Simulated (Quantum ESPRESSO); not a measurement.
# Angle-resolved view of trilayer ABC graphene, part 3 of 7

Aim: the bands that angle-resolved photoemission would see on trilayer ABC graphene, and the vacuum level.

What experiments report for this system:
- Work function, 3 ML region: 4.45 eV (threshold X-PEEM, erfc fit, Schottky corrected; furnace (CCS) grown on 6H-SiC(000-1), 3 ML region; local micron-scale region on SiC; graphene electron-doped by interface charge transfer; Schottky-corrected threshold). “Microscopic correlation between chemical and electronic states in epitaxial graphene on SiC(000-1)”, 2011, arxiv:1104.1359.

Quantum ESPRESSO 7.5; DFT, PBEsol, plane waves, ultrasoft GBRV pseudopotentials, scalar-relativistic.

So far, gap on the k-mesh (eV): step 2 (the crystal that the slab is cut from) 0.765.

## (4) Self-consistent run

The self-consistent run comes first.

scf.in reads:

```
&control
  calculation = 'scf'
  prefix = 'pes'
  outdir = './tmp'
  pseudo_dir = './pp'
  tprnfor = .true.
/
&system
  ibrav = 0
  nat = 6
  ntyp = 1
  ecutwfc = 40.0
  ecutrho = 200.0
  occupations = 'smearing'
  nbnd = 20
  smearing = 'fd'
  degauss = 0.00367
/
&electrons
  conv_thr = 6e-09
  mixing_beta = 0.3
  electron_maxstep = 120
  mixing_mode = 'local-TF'
/
ATOMIC_SPECIES
C 12.0110 c_pbesol_v1.2.uspp.F.UPF
CELL_PARAMETERS angstrom
 2.456057480 0.000000000 0.000000000
 -1.228028740 2.127007180 0.000000000
 0.000000000 0.000000000 21.747576000
ATOMIC_POSITIONS crystal
C 0.000000000 0.000000000 0.653904770
C 0.333333330 0.666666670 0.653880400
C 0.333333330 0.666666670 0.500026090
C 0.666666670 0.333333330 0.499973910
C 0.666666670 0.333333330 0.346119600
C 0.000000000 0.000000000 0.346095230
K_POINTS automatic
18 18 1 0 0 0
```

On the command line:

```sh
> OMP_NUM_THREADS=1 mpirun -n 8 pw.x -nk 8 -in scf.in > scf.out
```

What it wrote:

```text
[banner, memory and clock lines left out]
Program PWSCF v.7.5 starts

          URL

     Message from routine setup:
     using ibrav=0 with symmetry is DISCOURAGED, use correct ibrav instead

     G-vector sticks info

     bravais-lattice index     =            0
     lattice parameter (alat)  =       4.6413  a.u.
     unit-cell volume          =     766.6814 (a.u.)^3
     number of atoms/cell      =            6
     number of atomic types    =            1
     number of electrons       =        24.00
     number of Kohn-Sham states=           20
     kinetic-energy cutoff     =      40.0000  Ry
     charge density cutoff     =     200.0000  Ry
     scf convergence threshold =      6.0E-09
     mixing beta               =       0.3000
     number of iterations used =            8  local-TF  mixing
     Exchange-correlation= SLA  PW   PSX  PSC
                           (   1   4  10   8   0   0   0)

     celldm(1)=   4.641276  celldm(2)=   0.000000  celldm(3)=   0.000000
     celldm(4)=   0.000000  celldm(5)=   0.000000  celldm(6)=   0.000000

     crystal axes: (cart. coord. in units of alat)
               a(1) = (   1.000000   0.000000   0.000000 )
               a(2) = (  -0.500000   0.866025   0.000000 )
               a(3) = (   0.000000   0.000000   8.854669 )

     reciprocal axes: (cart. coord. in units 2 pi/alat)
               b(1) = (  1.000000  0.577351 -0.000000 )
               b(2) = (  0.000000  1.154701  0.000000 )
               b(3) = (  0.000000 -0.000000  0.112935 )

     PseudoPot. # 1 for C  read from file:
     ./pp/c_pbesol_v1.2.uspp.F.UPF
     Pseudo is Ultrasoft + core correction, Zval =  4.0
     Generated by new atomic code, or converted to UPF format
     Using radial grid of  721 points,  4 beta functions with:
                l(1) =   0
                l(2) =   0
                l(3) =   1
                l(4) =   1
     Q(r) pseudized with  8 coefficients,  rinner =    1.100   1.100   1.100

     atomic species   valence    mass     pseudopotential
     C                 4.00    12.01100     C ( 1.00)

     12 Sym. Ops., with inversion, found

   Cartesian axes

     site n.     atom                  positions (alat units)
         1        C      tau(   1) = (   0.0000000   0.0000000   5.7901103  )
         2        C      tau(   2) = (  -0.0000000   0.5773500   5.7898945  )
         3        C      tau(   3) = (  -0.0000000   0.5773500   4.4275655  )
         4        C      tau(   4) = (   0.5000000   0.2886750   4.4271035  )
         5        C      tau(   5) = (   0.5000000   0.2886750   3.0647745  )
         6        C      tau(   6) = (   0.0000000   0.0000000   3.0645587  )

     number of k points=    37  Fermi-Dirac smearing, width (Ry)=  0.0037
                       cart. coord. in units 2pi/alat
        k(    1) = (   0.0000000   0.0000000   0.0000000), wk =   0.0061728
        k(    2) = (   0.0000000   0.0641501   0.0000000), wk =   0.0370370
        k(    3) = (   0.0000000   0.1283001   0.0000000), wk =   0.0370370
        k(    4) = (   0.0000000   0.1924502   0.0000000), wk =   0.0370370
        k(    5) = (   0.0000000   0.2566002   0.0000000), wk =   0.0370370
        k(    6) = (   0.0000000   0.3207503   0.0000000), wk =   0.0370370
        k(    7) = (   0.0000000   0.3849004   0.0000000), wk =   0.0370370
        k(    8) = (   0.0000000   0.4490504   0.0000000), wk =   0.0370370
        k(    9) = (   0.0000000   0.5132005   0.0000000), wk =   0.0370370
        k(   10) = (   0.0000000  -0.5773505   0.0000000), wk =   0.0185185
        k(   11) = (   0.0555556   0.0962251   0.0000000), wk =   0.0370370
        k(   12) = (   0.0555556   0.1603751   0.0000000), wk =   0.0740741
        k(   13) = (   0.0555556   0.2245252   0.0000000), wk =   0.0740741
        k(   14) = (   0.0555556   0.2886753   0.0000000), wk =   0.0740741
        k(   15) = (   0.0555556   0.3528253   0.0000000), wk =   0.0740741
        k(   16) = (   0.0555556   0.4169754   0.0000000), wk =   0.0740741
[...]
k(   30) = (   0.1666667   0.5452755   0.0000000), wk =   0.0740741
        k(   31) = (   0.2222222   0.3849004   0.0000000), wk =   0.0370370
        k(   32) = (   0.2222222   0.4490504   0.0000000), wk =   0.0740741
        k(   33) = (   0.2222222   0.5132005   0.0000000), wk =   0.0740741
        k(   34) = (   0.2222222   0.5773505   0.0000000), wk =   0.0370370
        k(   35) = (   0.2777778   0.4811254   0.0000000), wk =   0.0370370
        k(   36) = (   0.2777778   0.5452755   0.0000000), wk =   0.0740741
        k(   37) = (   0.3333333   0.5773505   0.0000000), wk =   0.0123457

     Dense  grid:    36713 G-vectors     FFT dimensions: (  24,  24, 192)

     Smooth grid:    26313 G-vectors     FFT dimensions: (  20,  20, 180)

     Initial potential from superposition of free atoms

     starting charge      23.9998, renormalised to      24.0000

     negative rho (up, down):  3.371E-04 0.000E+00
     Starting wfcs are   24 randomized atomic wfcs

     per-process dynamical memory:    30.7 Mb

     Self-consistent Calculation

     iteration #  1     ecut=    40.00 Ry     beta= 0.30
     Davidson diagonalization with overlap
     ethr =  1.00E-02,  avg # of iterations =  5.2

     negative rho (up, down):  2.621E-06 0.000E+00

     total energy              =     -69.02009351 Ry
     estimated scf accuracy    <       0.58006982 Ry

     iteration #  2     ecut=    40.00 Ry     beta= 0.30
     Davidson diagonalization with overlap
     ethr =  2.42E-03,  avg # of iterations =  1.4

     total energy              =     -68.79272861 Ry
     estimated scf accuracy    <       0.37971226 Ry

     iteration #  3     ecut=    40.00 Ry     beta= 0.30
     Davidson diagonalization with overlap
     ethr =  1.58E-03,  avg # of iterations =  3.6

     total energy              =     -68.85703487 Ry
     estimated scf accuracy    <       0.02082590 Ry

     iteration #  4     ecut=    40.00 Ry     beta= 0.30
     Davidson diagonalization with overlap
     ethr =  8.68E-05,  avg # of iterations =  6.8

     total energy              =     -68.85093814 Ry
     estimated scf accuracy    <       0.02749418 Ry

     iteration #  5     ecut=    40.00 Ry     beta= 0.30
     Davidson diagonalization with overlap
     ethr =  8.68E-05,  avg # of iterations =  4.8

     total energy              =     -68.84940012 Ry
     estimated scf accuracy    <       0.00808581 Ry

     iteration #  6     ecut=    40.00 Ry     beta= 0.30
     Davidson diagonalization with overlap
     ethr =  3.37E-05,  avg # of iterations =  6.5

[...]
ethr =  3.57E-08,  avg # of iterations =  7.4

     negative rho (up, down):  3.989E-04 0.000E+00

     total energy              =     -68.84910870 Ry
     estimated scf accuracy    <       0.00000205 Ry

     iteration # 14     ecut=    40.00 Ry     beta= 0.30
     Davidson diagonalization with overlap
     ethr =  8.55E-09,  avg # of iterations =  2.0

     negative rho (up, down):  1.624E-04 0.000E+00

     total energy              =     -68.84910649 Ry
     estimated scf accuracy    <       0.00000095 Ry

     iteration # 15     ecut=    40.00 Ry     beta= 0.30
     Davidson diagonalization with overlap
     ethr =  3.94E-09,  avg # of iterations =  4.4

     negative rho (up, down):  1.482E-04 0.000E+00

     total energy              =     -68.84910660 Ry
     estimated scf accuracy    <       0.00000006 Ry

     iteration # 16     ecut=    40.00 Ry     beta= 0.30
     Davidson diagonalization with overlap
     ethr =  2.61E-10,  avg # of iterations =  1.7

     negative rho (up, down):  1.302E-04 0.000E+00

     total energy              =     -68.84910657 Ry
     estimated scf accuracy    <       0.00000003 Ry

     iteration # 17     ecut=    40.00 Ry     beta= 0.30
     Davidson diagonalization with overlap
     ethr =  1.10E-10,  avg # of iterations =  2.0

     negative rho (up, down):  1.277E-04 0.000E+00

     total energy              =     -68.84910657 Ry
     estimated scf accuracy    <       0.00000001 Ry

     iteration # 18     ecut=    40.00 Ry     beta= 0.30
     Davidson diagonalization with overlap
     ethr =  4.96E-11,  avg # of iterations =  2.0

     negative rho (up, down):  1.285E-04 0.000E+00

     total energy              =     -68.84910656 Ry
     estimated scf accuracy    <          6.8E-09 Ry

     iteration # 19     ecut=    40.00 Ry     beta= 0.30
     Davidson diagonalization with overlap
     ethr =  2.83E-11,  avg # of iterations =  2.0

     negative rho (up, down):  1.279E-04 0.000E+00

     End of self-consistent calculation

          k = 0.0000 0.0000 0.0000 (  3311 PWs)   bands (ev):

   -18.7397 -18.6296 -18.5177  -7.4852  -6.8089  -6.0563  -2.0579  -2.0579
    -2.0519  -2.0519  -2.0449  -2.0449   4.4223   4.7053   5.3484   6.5594
     6.7356   8.9030   9.0691   9.3030

          k = 0.0000 0.0642 0.0000 (  3302 PWs)   bands (ev):

   -18.6657 -18.5561 -18.4447  -7.3952  -6.7208  -5.9704  -2.3595  -2.3508
    -2.3409  -2.2197  -2.2118  -2.2027   4.5210   4.8048   5.4474   6.6515
     6.8339   8.9944   9.1317   9.3459

          k = 0.0000 0.1283 0.0000 (  3298 PWs)   bands (ev):

   -18.4441 -18.3360 -18.2262  -7.1262  -6.4571  -5.7137  -3.1876  -3.1725
    -3.1563  -2.6471  -2.6360  -2.6236   4.8171   5.1031   5.7447   6.9281
     7.1288   9.2343   9.2710   9.4127

          k = 0.0000 0.1925 0.0000 (  3288 PWs)   bands (ev):

   -18.0760 -17.9703 -17.8630  -6.6809  -6.0212  -5.2901  -4.3765  -4.3534
    -4.3292  -3.2194  -3.2054  -3.1903   5.3100   5.5995   6.2400   7.3864
     7.6185   9.2372   9.2987   9.3932

          k = 0.0000 0.2566 0.0000 (  3294 PWs)   bands (ev):

   -17.5632 -17.4609 -17.3570  -6.0647  -5.7683  -5.7367  -5.7042  -5.4192
    -4.7065  -3.8258  -3.8098  -3.7926   5.9977   6.2906   6.9311   8.0006
     8.2845   8.7992   8.9796   9.0759

          k = 0.0000 0.3208 0.0000 (  3288 PWs)   bands (ev):

   -16.9087 -16.8107 -16.7112  -7.2477  -7.2075  -7.1663  -5.2866  -4.6627
    -4.3893  -4.3718  -4.3531  -3.9775   6.8715   7.0630   7.2705   7.4799
     7.7049   7.8383   8.7525   8.8885

          k = 0.0000 0.3849 0.0000 (  3268 PWs)   bands (ev):

   -16.1172 -16.0244 -15.9302  -8.7365  -8.6878  -8.6380  -4.8619  -4.8436
    -4.8240  -4.3659  -3.7743  -3.1313   5.5432   5.8742   6.2160   7.9325
     8.2580   8.6111   8.7216   8.8080

          k = 0.0000 0.4491 0.0000 (  3276 PWs)   bands (ev):

   -15.1973 -15.1106 -15.0227 -10.1802 -10.1236 -10.0661  -5.2155  -5.1965
    -5.1762  -3.3432  -2.8059  -2.2357   4.0099   4.3752   4.7581   8.4159
     8.5387   8.6725   9.2489   9.5733

          k = 0.0000 0.5132 0.0000 (  3272 PWs)   bands (ev):

[...]
8.4476   8.5916  10.6380  11.0110

          k = 0.0000-0.5774 0.0000 (  3292 PWs)   bands (ev):

[...]
8.4125   8.5595  12.1653  12.1788

          k = 0.0556 0.0962 0.0000 (  3301 PWs)   bands (ev):

[...]
7.0307   9.1742   9.2597   9.4584

          k = 0.0556 0.1604 0.0000 (  3297 PWs)   bands (ev):

[...]
7.4238   9.4445   9.4690   9.6606

          k = 0.0556 0.2245 0.0000 (  3292 PWs)   bands (ev):

[...]
8.0094   9.3872   9.4076   9.5179

          k = 0.0556 0.2887 0.0000 (  3296 PWs)   bands (ev):

[...]
8.1156   8.3461   8.5680   8.7863

          k = 0.0556 0.3528 0.0000 (  3272 PWs)   bands (ev):

[...]
7.7906   8.4051   9.0182   9.1618

          k = 0.0556 0.4170 0.0000 (  3282 PWs)   bands (ev):

[...]
8.7892   8.9274   9.0504   9.1237

          k = 0.0556 0.4811 0.0000 (  3289 PWs)   bands (ev):

[...]
k = 0.1667 0.5453 0.0000 (  3262 PWs)   bands (ev):

[...]
10.9508  11.1695  11.9243  12.0781

          k = 0.2222 0.3849 0.0000 (  3291 PWs)   bands (ev):

[...]
9.3970  10.0445  10.7973  11.2971

          k = 0.2222 0.4491 0.0000 (  3260 PWs)   bands (ev):

[...]
10.5600  11.1217  11.7583  11.9598

          k = 0.2222 0.5132 0.0000 (  3237 PWs)   bands (ev):

[...]
11.5766  11.7837  11.9759  12.3317

          k = 0.2222 0.5774 0.0000 (  3232 PWs)   bands (ev):

   -12.5912 -12.5542 -12.5142 -11.6899 -11.6638 -11.6432  -8.4023  -8.3633
    -8.3230  -0.6721  -0.4395  -0.1633   2.0659   2.1369   2.1585  11.7163
    11.8115  11.9106  12.3637  12.6595

          k = 0.2778 0.4811 0.0000 (  3247 PWs)   bands (ev):

   -13.4407 -13.3672 -13.2927 -10.3596 -10.3298 -10.2989  -8.8502  -8.8276
    -8.8068  -1.3350  -0.8859  -0.4183   2.4823   2.7147   2.9424  11.3803
    11.4473  11.6479  11.8092  12.9229

          k = 0.2778 0.5453 0.0000 (  3229 PWs)   bands (ev):

   -12.4724 -12.4127 -12.3526 -11.1971 -11.1597 -11.1204  -9.2959  -9.2655
    -9.2337  -0.3413  -0.0146   0.3189   1.6319   1.8206   2.0183  11.4117
    11.4945  11.5751  12.8391  13.4239

          k = 0.3333 0.5774 0.0000 (  3213 PWs)   bands (ev):

   -11.6704 -11.6704 -11.6194 -11.6180 -11.5718 -11.5718  -9.7417  -9.7417
    -9.7411   0.5726   0.5726   0.9115   0.9300   1.2675   1.2675  11.2688
    11.3603  11.3603  13.6022  13.6455

     the Fermi energy is     0.9207 ev

!    total energy              =     -68.84910656 Ry
     estimated scf accuracy    <          1.3E-09 Ry
     smearing contrib. (-TS)   =      -0.00006382 Ry
     internal energy E=F+TS    =     -68.84904274 Ry

     The total energy is F=E-TS. E is the sum of the following terms:
     one-electron contribution =    -849.09302010 Ry
     hartree contribution      =     431.03405630 Ry
     xc contribution           =     -21.66641224 Ry
     ewald contribution        =     370.87633330 Ry

     convergence has been achieved in  19 iterations

     negative rho (up, down):  1.279E-04 0.000E+00

     Forces acting on atoms (cartesian axes, Ry/au):

     atom    1 type  1   force =     0.00000000   -0.00000000    0.00092126
     atom    2 type  1   force =     0.00000000   -0.00000000    0.00089381
     atom    3 type  1   force =     0.00000000    0.00000000   -0.00001706
     atom    4 type  1   force =     0.00000000    0.00000000    0.00001706
     atom    5 type  1   force =     0.00000000    0.00000000   -0.00089381
     atom    6 type  1   force =     0.00000000   -0.00000000   -0.00092126

     Total force =     0.001815     Total SCF correction =     0.000011

     XML data file, charge density, pseudopotentials, collected wavefunctions

                                        0.00s GPU  (     530 calls)
```

Elapsed: 11 s, on 8 MPI ranks of Arm Neoverse V2, shared host.

Numbers from this step:

| Property | Result |
| --- | --- |
| free energy | -936.7398 eV |
| Fermi energy | 0.9207 eV |

## (5) Planar potential and vacuum level

pp.x writes the bare plus Hartree potential and average.x takes its planar mean, whose flat part in the vacuum is the vacuum level.

pp.in reads:

```
&inputpp
  prefix = 'pes'
  outdir = './tmp'
  filplot = 'v.dat'
  plot_num = 11
/
```

average.in reads:

```
1
v.dat
1.0
400
3
3.779
```

On the command line:

```sh
> OMP_NUM_THREADS=1 pp.x -in pp.in > pp.out
> OMP_NUM_THREADS=1 average.x < average.in > average.out
```

What it wrote:

```text
[banner, memory and clock lines left out]
Program POST-PROC v.7.5 starts

          URL

     ./tmp/pes.save/

     IMPORTANT: XC functional enforced from input :
     Exchange-correlation= PBESOL
                           (   1   4  10   8   0   0   0)
     Any further DFT definition will be discarded
     Please, verify this is what you really want

     G-vector sticks info

     negative rho (up, down):  1.279E-04 0.000E+00

     Calling punch_plot, plot_num =  11
     Writing data to file  v.dat
     Message from routine chdens:
     namelist plot not found or invalid, exiting
```

Run time: 1.2 s. Hardware: 1 MPI rank.

This step gave:

```yaml
work_function_upper_face: 4.336 eV
work_function_lower_face: 4.336 eV
```

From the Fermi level. Planar mean, electrostatic potential against z:

```tsv
z (Å)	planar mean, electrostatic potential (eV)
0	4.34
1	4.34
2	4.34
3	4.34
4	4.34
5	4.33
6	3.96
7	-7.89
8	-10.3
9	3.83
10	0.648
11	-26.9
12	2.81
13	3.23
14	-23.3
15	-0.786
16	4.18
17	4.33
18	4.34
19	4.34
20	4.34
21	4.34
```

(Continued in part 4 of 7.)

[Logs are printed without paths, hosts, clocks, repeated set-up lines and the standing remarks that a program may print on its own settings, such as how far it seeks lower states.]

[Hosts, paths, dates, database ids (printed as entryN), source tags and the programs' standing remarks are cut or masked in the printed files.]

[Maps of the electrostatic potential energy from the unnamed code leave out the sawtooth potential of an applied field or a dipole correction, so their vacuum need not be flat; work functions include it.]
